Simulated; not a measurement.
# The substitutional impurity Ga_Ca in CaO (Fm-3m) at charge +1, part 2 of 2

Wanted: the geometry of Ga_Ca at charge +1 in CaO (Fm-3m), and the states that it brings. We take a cell of 54 host atoms with 1 Ca taken out and 1 Ga put in.

Plane-wave PAW DFT, r2SCAN; relaxation and single points of a defect supercell at fixed charge in a uniform background.

So far: Starting point; Relaxation, r2SCAN.

## 3. Single point on the relaxed structure

Level of this step: plane-wave PAW DFT, r2SCAN; single point of a charged defect supercell on the structure relaxed with r2SCAN; PAW set soft_1.

Defect states can disperse in a cell of this size, so the energy is taken again at a 2×2×2 shifted mesh, on the relaxed structure. This run also reports how far each state near the gap is spread.

The sampling is now a 2×2×2 shifted mesh.

qp1.point/input.yaml reads:

```yaml
crystal:
  checkpoint: "../qp1.relax.run"
  host: checkpoint
total_charge: 1
basis:
  ecutwfc: 500
  xc_grid: 2
hamiltonian:
  xc: r2scan
  pseudopotentials: { kind: paw, paw: { folder: soft_1 } }
kpoints:
  mp_grid: { grid: [2, 2, 2], shift: [0.5, 0.5, 0.5] }
scf:
  occupations: { method: fermi_dirac, width: 0.01 }
  max_iter: 100
output:
  forces: true
  eigenvalues: true
  charged_corrections:
    epsilon: 3.85
    static_epsilon: 16.67
    defect_position: [0.666667, 0.666667, 0.333333]
  eigenstates: { localisation: true }
  populations: true
  band_densities: [{ bands: [v1, v1] }, { bands: [c1, c1] }]
  write_density: true
  write_potential: true
  volumetric_format: npy
checkpoint:
  read: "../qp1.relax.run"
  write: "../qp1.point.run"
  compress: false
  write_wavefunctions: false
  write_every: 100000
```

The run is started by

```console
$ dft run input.yaml --threads 4 --pin off --max-ram 7536MiB --backend cpu --events-out ev --progress --plain --runs-dir out
```

Numbers of over 12 decimals in the logs are rounded to 6 here.

The log of the run:

```text
[...]
crystal.checkpoint: the structure is that of <dir>, a `relax` run, at its step 4: its result, under r2scan at a charge of 1 e; 54 atoms read, 0 with a starting moment; crystal.structure_sha256 for this input is
[...]
Crystal: 54 atoms, lattice volume = 744.345 Å³
Basis set: ecut = 500 eV, 18883 PW (Γ), exchange–correlation on 150×150×150 points (8 copies of the dense FFT grid, shifted against one another)
Bands: 271, of which v1, the nominal top of the filled ones, is band 217 counted from 1 (216 counted from 0)
Symmetry: 1 space group operations
[...]
k-points: 4 of 8 (time reversal used)
[...]
Stability of the state it starts from, as read at its close in the unpolarized treatment: not read negative (Ritz values of 1 − χ₀K, real part plus size of imaginary part, from 1.0 to 1.6, by its mixing steps under no symmetry)
[...]
SCF iter   6: F=-66614.887449 eV  HF=-66614.887449 eV  |F-HF|=1.79e-9  |Δ(HF+E_count)|=   4.27e-8  Δρ=1.74e-6  dr2=1.68e-8  dr2_τ=2.72e-9  ethr=2.30e-11  ⟨swp⟩=20.2  Hψ=8312  notcnv=0
SCF 1 converged in 6 iterations: F = -66614.887449 eV  dr2 = 1.68e-8
[...]
SCF converged after 6 iterations
Free energy (F): -66614.887449 eV
[...]
Internal energy: -66614.887449 eV  (E = F + TS)
E sigma→0 (E₀):  -66614.887449 eV
Fermi energy:    9.547210 eV
[...]
--- Forces (eV/Å), atoms counted from 1 ---
  atom   1  Ca     0.00614044     0.00442763     0.00257016
  atom   2  O      0.00456973     0.00293294     0.00103827
  [... 6 atoms left out ...]
  atom   9  Ca    -0.00001110     0.00036818     0.00138049
  [... 18 atoms left out ...]
  atom  28  O      0.00181868     0.00058664    -0.00668851
  [... 3 atoms left out ...]
  atom  32  O      0.00206740    -0.00770468     0.00211483
  [... 1 atom left out ...]
  atom  34  O      0.00744658    -0.00069929    -0.00008449
  [... 9 atoms left out ...]
  atom  44  O     -0.00651684     0.00027787     0.00103224
  atom  45  Ca    -0.00157569     0.00132864    -0.00118688
  atom  46  O      0.00022989     0.00476545     0.00114159
  atom  47  Ca     0.00143034    -0.00009677    -0.00035653
  [... 2 atoms left out ...]
  atom  50  O      0.00002072    -0.00123274     0.00696148
  atom  51  Ga     0.00056078    -0.00037220     0.00104056
  [... 3 atoms left out ...]
  max |Σ_I F_I| component: 5.71e-2 eV/Å
--- Charged-cell corrections in eV (Makov–Payne, q = +1.000 e, ε = 3.850 of the electrons, 16.670 with the ions) ---
[...]
E_corr1          = +0.595995  (monopole, q²α_M/2εL)
  F Makov-Payne    = n/a  (the rows are of the electrons' constant alone; dft place-levels tells what screens the charge)
[...]
--- Band table (eV) ---
[...]
[... further k-points left out ...]
--- Löwdin populations: 54 sites ---
  site symbol       q [e]
     0     Ca      8.3323
     1      O      7.3616
  [... 6 atoms left out ...]
     8     Ca      8.3260
  [... 18 atoms left out ...]
    27      O      7.1843
  [... 3 atoms left out ...]
    31      O      7.1846
  [... 1 atom left out ...]
    33      O      7.1843
  [... 9 atoms left out ...]
    43      O      7.1843
    44     Ca      8.3260
    45      O      7.1849
    46     Ca      8.3260
  [... 2 atoms left out ...]
    49      O      7.1846
    50     Ga     12.2141
  [... 3 atoms left out ...]
  spilling = 0.017236 (of n_electrons = 434.000000)
--- Band densities, each state counted as filled ---
  window                                       electrons  max residual (eV)  cut levels
  bands: [v1, v1]                               2.000000             1.3e-9           1
  bands: [c1, c1]                               2.000000             3.0e-4           0
```

Run time: 1.7 min. Hardware: 4 threads of Arm Neoverse V1, shared host; peak memory 4.7 GiB; 6.4 min of CPU time.

The column dr2 measures how far the density is from self-consistency, as an energy; F and HF (Harris–Foulkes) agree once it is small.

Under r2SCAN at a 2×2×2 shifted mesh the largest force component on this structure is 0.01 eV/Å.

From eigenstates.tsv, first k-point; energies on the run's zero. The participation number counts the atoms that a state is spread over, of 54; bands count from 0.

| spin | band | energy (eV) | occupation | participation | largest share on | share |
| --- | --- | --- | --- | --- | --- | --- |
| both | 211 | 7.033 | 2.00 | 19.9 | O26 | 0.09 |
| both | 212 | 7.034 | 2.00 | 19.9 | O26 | 0.09 |
| both | 213 | 7.044 | 2.00 | 21.6 | O20 | 0.07 |
| both | 214 | 7.155 | 2.00 | 25.5 | O52 | 0.06 |
| both | 215 | 7.304 | 2.00 | 26.2 | O40 | 0.05 |
| both | 216 | 7.304 | 2.00 | 26.1 | O8 | 0.05 |
| both | 217 | 11.784 | 0.00 | 12.1 | Ga51 | 0.24 |
| both | 218 | 12.088 | 0.00 | 42.8 | Ca7 | 0.04 |
| both | 219 | 12.088 | 0.00 | 42.9 | Ca11 | 0.04 |
| both | 220 | 12.153 | 0.00 | 42.9 | Ca1 | 0.04 |
| both | 221 | 12.542 | 0.00 | 43.5 | Ca1 | 0.03 |

Under r2SCAN at the first k-point of a 2×2×2 shifted mesh, the highest filled state is spread over 26 of 54 atoms, and the lowest empty one, 4.48 eV above it, is spread over 12 of 54 atoms.

Valence electrons by atom (Löwdin), nearest atoms first, with the excess over far atoms of the same element, which can also hold differences between inequivalent host sites (the log counts sites from 0):

| atom | distance from the centre (Å) | electrons | excess |
| --- | --- | --- | --- |
| Ga51 | 0.01 | 12.214 | - |
| O44 | 2.15 | 7.184 | -0.177 |
| O28 | 2.15 | 7.184 | -0.177 |
| O46 | 2.16 | 7.185 | -0.176 |
| O32 | 2.16 | 7.185 | -0.177 |
| O34 | 2.16 | 7.184 | -0.177 |
| O50 | 2.16 | 7.185 | -0.177 |
| Ca45 | 3.36 | 8.326 | -0.009 |

Smooth density of the highest filled band in the ac plane at fractional y = 0.667, through the centre, with atoms of Ca and Ga within 0.45 Å of it.

Values in units of 1e-3 Å⁻³, 13 rows by 16 columns, each cell a mean:
```
0.8 0.4 0.3 0.5 0.3 0.9 1.0 0.2 0.4 0.2 0.3 0.8 0.3 0.7 0.7 0.4
0.3 0.2 0.2 0.6 0.6 0.2 0.4 0.2 0.4 0.5 0.2 0.2 0.2 0.4 1.1 0.6
0.3 0.7 0.4 0.1 0.3 0.3 0.9 0.9 0.2 0.2 0.2 0.3 0.6 0.3 0.3 0.4
0.5 0.4 0.5 0.3 0.6 0.6 0.4 0.9 0.6 0.4 0.7 0.2 0.4 0.4 0.3 1.2
1.3 0.6 0.4 0.4 0.4 0.7 0.4 0.2 0.2 0.2 0.5 0.8 0.3 0.4 0.4 0.6
0.4 0.3 0.4 1.1 0.8 0.3 0.2 0.2 0.5 0.5 0.2 0.3 0.2 0.7 1.1 0.5
0.2 0.5 0.2 0.3 0.7 0.3 0.4 0.4 0.2 0.3 0.2 0.2 0.2 0.1 0.6 0.5
0.2 0.4 0.5 0.2 0.5 0.3 0.3 0.6 0.3 0.0 0.0 0.1 0.3 0.2 0.1 0.6
0.7 0.3 0.2 0.2 0.4 0.7 0.4 0.2 0.1 0.0 0.3 0.2 0.1 0.1 0.2 0.6
0.6 0.3 0.3 0.5 0.3 0.4 0.5 0.1 0.2 0.2 0.1 0.1 0.1 0.4 0.5 0.2
0.4 0.6 0.2 0.4 0.4 0.2 0.6 0.4 0.1 0.2 0.1 0.2 0.3 0.2 0.5 0.2
0.4 1.1 0.9 0.2 0.3 0.3 0.9 1.2 0.4 0.1 0.2 0.3 0.7 0.4 0.1 0.2
0.6 0.4 0.5 0.3 1.0 1.1 0.4 0.5 0.4 0.5 0.8 0.3 0.2 0.2 0.2 0.6
```
Columns run along a (10.2 Å), rows up along c (10.2 Å). Atoms in or near the plane, at fractional coordinates: Ca at (0.00, 0.00), Ca at (0.00, 0.33), Ca at (0.00, 0.67), Ca at (0.33, 0.00), Ca at (0.34, 0.33), Ca at (0.34, 0.66), Ca at (0.67, 0.00), Ga at (0.67, 0.33), Ca at (0.67, 0.66).

Smooth density of the lowest empty band in the ac plane at fractional y = 0.667, through the centre, with atoms of Ca and Ga within 0.45 Å of it.

Ten even steps from '0' (-0.15 Å⁻³) to '9' (0.03 Å⁻³), each cell a mean:
```
88888888888888888888888888888
88888888888888888888888888888
88888888888888888888888888888
88888888888888888888888888888
88888888888888888888888888888
88888888888888888888888888888
88888888888888888888888888888
88888888888888888888888888888
88888888888888888888888888888
88888888888888888888888888888
88888888888888888888888888888
88888888888888888888888888888
88888888888888888888888888888
88888888888888889999888888888
88888888888888889999998888888
88888888888888889960699888888
88888888888888888995599888888
88888888888888888899999888888
88888888888888888888998888888
88888888888888888888888888888
88888888888888888888888888888
88888888888888888888888888888
88888888888888888888888888888
88888888888888888888888888888
```
Columns run along a (10.2 Å), rows up along c (10.2 Å). Atoms in or near the plane, at fractional coordinates: Ca at (0.00, 0.00), Ca at (0.00, 0.33), Ca at (0.00, 0.67), Ca at (0.33, 0.00), Ca at (0.34, 0.33), Ca at (0.34, 0.66), Ca at (0.67, 0.00), Ga at (0.67, 0.33), Ca at (0.67, 0.66).

Electrostatic potential energy in the ac plane at fractional y = 0.667, through the centre, with atoms of Ca and Ga within 0.45 Å of it. With pseudopotentials it is smooth inside the atoms' cores, unlike the true potential.

Values in eV, 13 rows by 16 columns, each cell a mean:
```
-40 -14   8  10  -4 -37 -28   4  10   4 -26 -37  -4  10   8 -16
  5   5   9  11  10   6   3   8  11  11   8   4   6  10  11   9
  9  11  11   8   5   7  11  11   9   6   6  10  11  10   6   5
-23   5  11   4 -25 -32  -2  10   8 -14 -36 -11   9  10  -4 -35
-52 -14   8   8 -16 -51 -32   5  10  -4 -45 -44  -2  10   4 -31
 -6  -2   8  11   8  -3  -7   6  11  11   1  -9   2  10  11   6
 10  10  11  10   8   9  10  11  11  10  10  11  10  10   9   9
 -6   9  11   5 -15 -15   5  12   9   2   5   6  11  10  -2 -20
-50  -8   9   7 -25 -55 -26   7  10   4  12   9   5  11   0 -44
-24  -9   8  11   5 -18 -19   4  11   9   5   5   2  11  10  -3
  8   8  10  11  10   9   8   9  10  11  11   9  10  11  11  10
  4  11  11   6  -4   0   9  11   8  -1  -4   7  12  10   2  -5
-40  -1  10   4 -32 -48 -13   9   8 -16 -51 -28   5  10  -4 -46
```
Columns run along a (10.2 Å; values clipped at the 3rd and 97th percentile), rows up along c (10.2 Å). Atoms in or near the plane, at fractional coordinates: Ca at (0.00, 0.00), Ca at (0.00, 0.33), Ca at (0.00, 0.67), Ca at (0.33, 0.00), Ca at (0.34, 0.33), Ca at (0.34, 0.66), Ca at (0.67, 0.00), Ga at (0.67, 0.33), Ca at (0.67, 0.66).

From the caveats of place-levels on the r2SCAN run of this state at a 2×2×2 shifted mesh, each cut to its opening words:

- charge +1: it parts from the run at its places by a charge that spreads by about 3.4 Å along one vector (1.4 Å or more is wide), by its potential at epsilon 3.85, taken [...]
- charge +1: its alignment with the host at atomic sites is doubtful: the cell is too small to show whether the defect's potential has decayed: take a larger one

## 4. What came out

```json
{
 "charge": "+1",
 "total moment": "none, the run has no spin polarisation",
 "energy gained in the first finished relaxation of this state as set up": "2.05 eV, from the randomly displaced start",
 "largest displacement from the ideal sites": "0.24 Å",
 "neighbours of Ga51": "O 2.16, O 2.16, O 2.16, O 2.16, O 2.16, O 2.16 Å",
 "move of Ga51 off its site": "0.00 Å",
 "highest filled state at the first k-point": "spread over 26 of 54 atoms",
 "lowest empty state at the first k-point": "4.48 eV above it, spread over 12 of 54 atoms"
}
```

**Reading.** At charge +1 the cell relaxes by 2.05 eV from its start (a figure that depends in part on that start) in its first finished relaxation; after the last one (r2SCAN) atoms stand up to 0.24 Å from the ideal sites; at the first k-point the highest filled state is spread over 26 of 54 atoms and the lowest empty one lies 4.48 eV above it. place-levels (r2SCAN) holds charge +1 at 0 μB, and puts (+1/0) at 3.15 eV (no change of the lowest state) above the valence top, with a gap of 4.20 eV. The energy fell by 2.053 eV from the randomly displaced start; against the sites as typed, O34 ends farthest off, by 0.24 Å, once the mean shift is taken out. Against a neutral run at the same places, place-levels reads the difference in charge as wide (3.35 Å where it is widest against the cell, wide from 1.44 Å); the carrier so read can be that of either run. Limits: r2SCAN makes the gap too small and tends to spread out bound carriers.

[Logs are printed without paths, hosts, clocks, repeated set-up lines and the standing remarks that a program may print on its own settings, such as how far it seeks lower states.]

[Hosts, paths, dates, database ids (printed as entryN), source tags and the programs' standing remarks are cut or masked in the printed files.]

[A defect's name tells the site on which it was built; relaxed atoms can leave that site.]

[For some hosts the program warned that the k-mesh of the response run may be too coarse for force constants and the static dielectric constant; such warnings are not shown here.]
